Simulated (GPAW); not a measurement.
# A GW run on CsGeCl3 (R3m) in GPAW, with inputs changed

What do changed inputs do to GW on CsGeCl3 (R3m)?

Main program and level: GPAW 26.7.0; LDA and many-body steps on it, plane waves.

### 1. The starting structure

It takes space group R3m (No. 160, trigonal). The conventional cell has a = 7.694 Å, b = 7.694 Å, c = 9.535 Å, α = 90.00°, β = 90.00°, γ = 120.00°. Nearest to Cs lie 12 Cl at 3.86 to 3.90 Å. Nearest to Ge lie 3 Cl at 2.37 Å. Nearest to Cl lie 2 Ge at 2.37 to 3.10 Å and 4 Cs at 3.86 to 3.90 Å. Farther neighbours and most contacts between anions are not listed.

Structure file:

```cif
data_structure
_symmetry_space_group_name_H-M 'R3m:H'
_symmetry_Int_Tables_number 160
_cell_length_a 7.6936
_cell_length_b 7.6936
_cell_length_c 9.5349
_cell_angle_alpha 90.000
_cell_angle_beta 90.000
_cell_angle_gamma 120.000
_cell_volume 488.78
loop_
_atom_site_label
_atom_site_type_symbol
_atom_site_symmetry_multiplicity
_atom_site_Wyckoff_symbol
_atom_site_fract_x
_atom_site_fract_y
_atom_site_fract_z
_atom_site_occupancy
Cs1 Cs 3 a 0.33333 0.66667 0.66507 1
Ge1 Ge 3 a 0.33333 0.66667 0.18220 1
Cl1 Cl 9 b 0.18269 0.36538 0.31402 1
```

The cell and positions are those that the Materials Project relaxed with its own functionals (PBE, PBE+U or r2SCAN), kept fixed. Spin-orbit coupling is left out unless a step names it.

### 2. Base

This step: GPAW 26.7.0; G0W0 on LDA, plane waves, PAW.

G0W0 replaces the xc potential by the self-energy, built once from these orbitals. Only a window of levels is corrected, while the sums run over the empty bands that the input names.

Input file run.py:

```python
import json
import numpy as np
from gpaw.mpi import world
from gpaw.response.g0w0 import G0W0

gw = G0W0('full.gpw',
    filename='gw',
    kpts=[0, 12],
    bands=(15, 19),
    ecut=39,
    nbands=90,
    integrate_gamma='WS',
    ppa=True)
gw.calculate()
res = {mode: {k: v for k, v in r.items() if k != 'sigma_eskwn'}
       for mode, r in gw.all_results.items()}

if world.rank == 0:
    with open('result.json', 'w') as f:
        json.dump(res, f, default=lambda x: x.tolist())
```

Run with:

```console
mpirun -n 8 gpaw python run.py
```

Numbers of over 12 decimals in the logs are rounded to 6 here.

What it wrote:

```text
Using integrator: PointIntegrator
FrequencyGridDescriptor(from 0.000+0.000j to 0.000+27.211j eV, 2 points)
Nonperiodic BCs:  [False False False]
Using integrator: PointIntegrator
FrequencyGridDescriptor(from 0.000+0.000j to 0.000+27.211j eV, 2 points)
Nonperiodic BCs:  [False False False]
  ___  _ _ _
 |   || | | |
 | | || | | |
 |__ ||_____|
 |___|

BZ k-points: Symmetries present (total): 6

  [... matrices ...]
64 k-points: 4 x 4 x 4 Monkhorst-Pack grid + [1/8,1/8,1/8]
13 k-points in the irreducible part of the Brillouin zone
       k-points in crystal coordinates                weights
   0:     0.00000000    0.00000000    0.00000000          1/64
   1:     0.25000000    0.00000000   -0.25000000          6/64
   2:     0.25000000    0.00000000    0.00000000          6/64
   3:     0.25000000    0.25000000   -0.25000000          6/64
   4:     0.25000000    0.25000000    0.00000000          6/64
   5:     0.25000000    0.25000000    0.25000000          2/64
   6:     0.50000000    0.00000000    0.00000000          3/64
   7:     0.50000000    0.25000000   -0.25000000          6/64
   8:     0.50000000    0.25000000    0.00000000         12/64
   9:     0.50000000    0.25000000    0.25000000          6/64
          ...
  12:     0.50000000    0.50000000    0.50000000          1/64

Distributing spins, k-points and bands (1 x 2 x 4) over 8 processes
Number of blocks: 1

Quasi particle states:
k-points (IBZ indices): [0, 12]
Band range: (15, 19)
  [... matrices ...]
Computational parameters:
Plane wave cut-off: 39 eV
Number of bands: 90
Coulomb cutoff: None
Broadening: 0.1 eV

fxc modes: GW
Kernel: RPA
Using Godby-Needs plasmon-pole approximation:
  Fitting energy: i*E0, E0 = 1.000 Hartree
Summing all q:

Calculating screened Coulomb potential
No Coulomb truncation
FrequencyGridDescriptor(from 0.000+0.000j to 0.000+27.211j eV, 2 points)
Removing empty qpoint cache files...

Calculating chi0 body with:
    Ground state adapter containing:
    Number of spins: 1
    Number of kpoints: 64
    Number of irreducible kpoints: 13
    Number of completely occupied states: 17
    Number of partially occupied states: 17
    Occupied states memory: 5.105759 M / cpu

    Linear response parametrization:
    q_c: [0.0, 0.0, 0.0]
    Number of frequency points: 2
    Planewave cutoff: 39.0
    Number of bands: 90
    Number of planewaves: 81
    Broadening (eta): 1e-06
    comm.size: 8
    kncomm.size: 8
    blockcomm.size: 1

    Memory estimate of potentially large arrays:
        chi0_wGG: 0.200226 M / cpu
Integrating chi0 body.

Symmetries of q_c:
    Direct symmetries (Uq -> q): 6
    Indirect symmetries (TUq -> q): 6
In total 12 allowed symmetries.

  [... matrices ...]
13 groups of equivalent kpoints. 79.6875% reduction.

Integral kind: response function
Integrating chi0 head and wings.

Symmetries of q_c:
    Direct symmetries (Uq -> q): 6
    Indirect symmetries (TUq -> q): 6
In total 12 allowed symmetries.

  [... matrices ...]
13 groups of equivalent kpoints. 79.6875% reduction.

Integral kind: response function wings

Calculating chi0 body with:
    Ground state adapter containing:
    Number of spins: 1
    Number of kpoints: 64
    Number of irreducible kpoints: 13
    Number of completely occupied states: 17
    Number of partially occupied states: 17
    Occupied states memory: 5.105759 M / cpu

[... the further q-points ...]

Results:
f:      Occupation numbers
eps:     KS-eigenvalues [eV]
vxc:     KS vxc [eV]
exx:     Exact exchange [eV]
sigma:   Self-energies [eV]
dsigma:  Self-energy derivatives
Z:       Renormalization factors
qp:      QP-energies [eV]

k-point 0 (0): (0.000, 0.000, 0.000)                GW
band       f     eps     vxc     exx   sigma  dsigma       Z      qp
                                                                   GW
  15   1.000   0.082 -16.620 -20.746   3.228  -0.265   0.791  -0.628
  16   1.000   0.276 -16.384 -20.130   2.998  -0.265   0.791  -0.315
  17   0.000   5.796  -8.582  -4.215  -3.043  -0.170   0.855   6.926
  18   0.000   6.668  -7.933  -3.595  -2.912  -0.166   0.857   7.890

k-point 1 (12): (0.500, 0.500, 0.500)                GW
band       f     eps     vxc     exx   sigma  dsigma       Z      qp
                                                                   GW
  15   1.000   0.420 -16.842 -21.028   3.276  -0.265   0.791  -0.299
  16   1.000   2.598 -16.909 -18.291   1.545  -0.237   0.809   2.730
  17   0.000   4.546 -13.256  -8.789  -2.646  -0.211   0.825   6.050
  18   0.000   4.547 -12.302  -7.923  -2.700  -0.213   0.824   5.931
```

Wall time 45 s (8 MPI ranks of Arm Neoverse V1, shared host); peak memory 3.1 GiB.

Numbers from this step:

```
G0W0 gap on the points computed              : 3.202 eV
least direct G0W0 gap on the computed points : 3.202 eV
Z at the valence top                         : 0.8087
Z at the conduction bottom                   : 0.8242
starting gap on the mesh                     : 1.948 eV
k of the valence top                         : 0.5, 0.5, 0.5
k of the conduction bottom                   : 0.5, 0.5, 0.5
```

The gap on the mesh goes from 1.95 eV to 3.20 eV, a correction of +1.25 eV.

### 3. Response cutoff of 2 eV

Edit run.py of step 2 so:

```diff
@@ -9,4 +9,4 @@
     bands=(15, 19),
-    ecut=39,
-    nbands=90,
+    ecut=2,
+    nbands=37,
     integrate_gamma='WS',
```

Run with:

```console
mpirun -n 8 gpaw python run.py
```

What it wrote:

```text
Using integrator: PointIntegrator
FrequencyGridDescriptor(from 0.000+0.000j to 0.000+27.211j eV, 2 points)
Nonperiodic BCs:  [False False False]
Using integrator: PointIntegrator
FrequencyGridDescriptor(from 0.000+0.000j to 0.000+27.211j eV, 2 points)
Nonperiodic BCs:  [False False False]
  ___  _ _ _
 |   || | | |
 | | || | | |
 |__ ||_____|
 |___|

BZ k-points: Symmetries present (total): 6

  [... matrices ...]
64 k-points: 4 x 4 x 4 Monkhorst-Pack grid + [1/8,1/8,1/8]
13 k-points in the irreducible part of the Brillouin zone
       k-points in crystal coordinates                weights
   0:     0.00000000    0.00000000    0.00000000          1/64
   1:     0.25000000    0.00000000   -0.25000000          6/64
   2:     0.25000000    0.00000000    0.00000000          6/64
[...]
9:     0.50000000    0.25000000    0.25000000          6/64
          ...
  12:     0.50000000    0.50000000    0.50000000          1/64

Distributing spins, k-points and bands (1 x 2 x 4) over 8 processes
Number of blocks: 1

Quasi particle states:
k-points (IBZ indices): [0, 12]
Band range: (15, 19)
  [... matrices ...]
Computational parameters:
Plane wave cut-off: 2 eV
Number of bands: 37
Coulomb cutoff: None
Broadening: 0.1 eV

fxc modes: GW
Kernel: RPA
Using Godby-Needs plasmon-pole approximation:
  Fitting energy: i*E0, E0 = 1.000 Hartree
Summing all q:

Calculating screened Coulomb potential
No Coulomb truncation
FrequencyGridDescriptor(from 0.000+0.000j to 0.000+27.211j eV, 2 points)
Removing empty qpoint cache files...

Calculating chi0 body with:
    Ground state adapter containing:
    Number of spins: 1
    Number of kpoints: 64
    Number of irreducible kpoints: 13
    Number of completely occupied states: 17
    Number of partially occupied states: 17
    Occupied states memory: 5.105759 M / cpu

    Linear response parametrization:
    q_c: [0.0, 0.0, 0.0]
    Number of frequency points: 2
    Planewave cutoff: 2.0
    Number of bands: 37
    Number of planewaves: 1
    Broadening (eta): 1e-06
    comm.size: 8
    kncomm.size: 8
    blockcomm.size: 1

    Memory estimate of potentially large arrays:
        chi0_wGG: 3.0517578125e-05 M / cpu
Integrating chi0 body.

Symmetries of q_c:
    Direct symmetries (Uq -> q): 6
    Indirect symmetries (TUq -> q): 6
In total 12 allowed symmetries.

  [... matrices ...]
13 groups of equivalent kpoints. 79.6875% reduction.

Integral kind: response function
Integrating chi0 head and wings.

Symmetries of q_c:
    Direct symmetries (Uq -> q): 6
    Indirect symmetries (TUq -> q): 6
In total 12 allowed symmetries.

  [... matrices ...]
13 groups of equivalent kpoints. 79.6875% reduction.

Integral kind: response function wings

Calculating chi0 body with:
    Ground state adapter containing:
    Number of spins: 1
    Number of kpoints: 64
    Number of irreducible kpoints: 13
    Number of completely occupied states: 17
    Number of partially occupied states: 17
    Occupied states memory: 5.105759 M / cpu

    Linear response parametrization:
    q_c: [0.25, 0.0, -0.25]
    Number of frequency points: 2
    Planewave cutoff: 2.0
    Number of bands: 37
    Number of planewaves: 1
    Broadening (eta): 1e-06
    comm.size: 8
    kncomm.size: 8
    blockcomm.size: 1

    Memory estimate of potentially large arrays:
        chi0_wGG: 3.0517578125e-05 M / cpu
Integrating chi0 body.

Symmetries of q_c:
    Direct symmetries (Uq -> q): 1
    Indirect symmetries (TUq -> q): 1
In total 2 allowed symmetries.

  [... matrices ...]
36 groups of equivalent kpoints. 43.75% reduction.

Integral kind: response function

[... 9 further calls ...]

--- the script ended with ---
ValueError: zero-size array to reduction operation maximum which has no identity
```

Elapsed: 26 s, on 8 MPI ranks; peak memory 2.6 GiB.

The run stopped with an error after 26 s.

The program's words: ValueError: zero-size array to reduction operation maximum which has no identity

The fault put into this input: response cutoff of 2 eV.

### 4. Side by side

Times are wall times on 8 MPI ranks of Arm Neoverse V1, shared host, good to a factor of about two.

```
 run   mesh  bands  screening cutoff (eV)  DFT gap (eV)  gap on the mesh (eV)  direct (eV)  time
base  4×4×4     90                     39         1.948                 3.202        3.202  45 s
```

### 5. Results

| Item | Value |
| --- | --- |
| base | 3.202 eV |
| known limits | not at the basis limit; no spin-orbit coupling |

Bands and cutoff are finite, so the gap is not at the basis limit. The miss can reach some tenths of an eV and take either sign; the mesh is an error of its own. These stock PAW sets were not made for GW; the filled d or f shell of Ge lies in the frozen core, which bears on start and correction. In the G0W0 run levels were corrected at 2 k points alone, so a gap called «on the mesh» is the least over those, and an edge elsewhere would be missed. Mesh or cutoff lie under what a gap needs, so these runs test behaviour and cost; their gaps are not to be quoted. The many-body steps are scalar-relativistic: spin-orbit coupling is not in them.

[Paths, hosts, dates, memory and timing lines, banners, echoed tables and standing remarks are left out of the program output.]

[Logs are printed without paths, hosts, clocks, repeated set-up lines and the standing remarks that a program may print on its own settings, such as how far it seeks lower states.]

[Runs of the session that timed out or met a known fault of the program may be left out.]

[Hosts, paths, dates, database ids (printed as entryN), source tags and the programs' standing remarks are cut or masked in the printed files.]
